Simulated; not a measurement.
In doubt: one-shot GW on d or f shells is unsure (in some of the runs), so the values of those runs are not to be relied on.

System: KSrCeNbO6 (F-43m).

```yaml
crystal:
  lattice:
    - [0.00000, 4.25313, 4.25313]
    - [4.25313, 0.00000, 4.25313]
    - [4.25313, 4.25313, 0.00000]
  atoms:
    - { symbol: K, position: [0.75000, 0.75000, 0.75000] }
    - { symbol: Sr, position: [0.25000, 0.25000, 0.25000] }
    - { symbol: Ce, position: [0.00000, 0.00000, 0.00000] }
    - { symbol: Nb, position: [0.50000, 0.50000, 0.50000] }
    - { symbol: O, position: [0.73719, 0.26281, 0.26281] }
    - { symbol: O, position: [0.26281, 0.73719, 0.73719] }
    - { symbol: O, position: [0.73719, 0.73719, 0.26281] }
    - { symbol: O, position: [0.26281, 0.26281, 0.73719] }
    - { symbol: O, position: [0.26281, 0.73719, 0.26281] }
    - { symbol: O, position: [0.73719, 0.26281, 0.73719] }
```

The cell and positions are those that the Materials Project relaxed with its own functionals (PBE, PBE+U or r2SCAN), kept fixed. In the band run's own cell and settings the largest force is 0.40 eV/Å. Spin-orbit coupling is left out unless a run names it.

Gaps computed with an electronic-structure code without a self-energy: LDA 2.03 eV, PBEsol 2.06 eV, PBE 2.06 eV and r2SCAN 2.32 eV. The mean ε∞ by PBE perturbation theory is 5.53.

Q: Estimate the G0W0@PBE gap with 4×4×4 mesh, 843 empty bands, screening to 180 eV, PAW set soft_1 files.

About 4.40 eV: on its mesh the run moves the gap from 2.06 eV by +2.34 eV. Among the scalar-relativistic levels given, r2SCAN is nearest (−2.08 eV). One-shot corrections scale roughly with one over ε∞, here 0.18. Bands and cutoff are finite, so the gap is not at the basis limit. The miss can reach some tenths of an eV and take either sign; the mesh is an error of its own. Empty 4f levels lie among the conduction bands. Their place in the start is unsure; it enters the screening, and the edge itself where they lie low. The runs have no spin polarisation. For a closed low-spin shell that is the natural state; where a d or f shell is open it is a constraint, and the gap is then not the crystal's own. The compound holds f electrons or empty f levels, where one-shot G0W0 is unsure. The many-body steps are scalar-relativistic: spin-orbit coupling is not in them. The program marks a band-edge row as in doubt, so the gap is less sure than its digits.

Measured cost of this study's runs, whether or not they are used above (KSrCeNbO6, 10 atoms), all on 1 × NVIDIA H100 80GB HBM3 (shared by up to 6 runs) with 2 threads of AMD EPYC 7R13 (Zen 3), shared host:

| run | level | k-mesh | cutoff | empty bands | screening cutoff | frequencies | wall time |
| --- | --- | --- | --- | --- | --- | --- | --- |
| SCF and bands | PBE | 6×6×6 | 420 eV | – | – | – | 8.4 s |
| G0W0 | PBE | 4×4×4 | 420 eV | 843 | 180 eV | contour deformation | 61 s |
| SCF and bands | r2SCAN | 6×6×6 | 500 eV | – | – | – | 8.8 s |
| dielectric response | PBE | 4×4×4 | 420 eV | – | – | – | 44 s |
| SCF and bands | LDA | 6×6×6 | 420 eV | – | – | – | 8.9 s |
| SCF and bands | PBEsol | 6×6×6 | 420 eV | – | – | – | 12 s |

[Paths, hosts, dates, memory and timing lines, banners, echoed tables and standing remarks are left out of the program output.]

[Logs are printed without paths, hosts, clocks, repeated set-up lines and the standing remarks that a program may print on its own settings, such as how far it seeks lower states.]

[Runs of the session that timed out or met a known fault of the program may be left out.]

[Cells called generated may have been cut or substituted from an entry of the Crystallography Open Database or the Materials Project.]

[Hosts, paths, dates, database ids (printed as entryN), source tags and the programs' standing remarks are cut or masked in the printed files.]
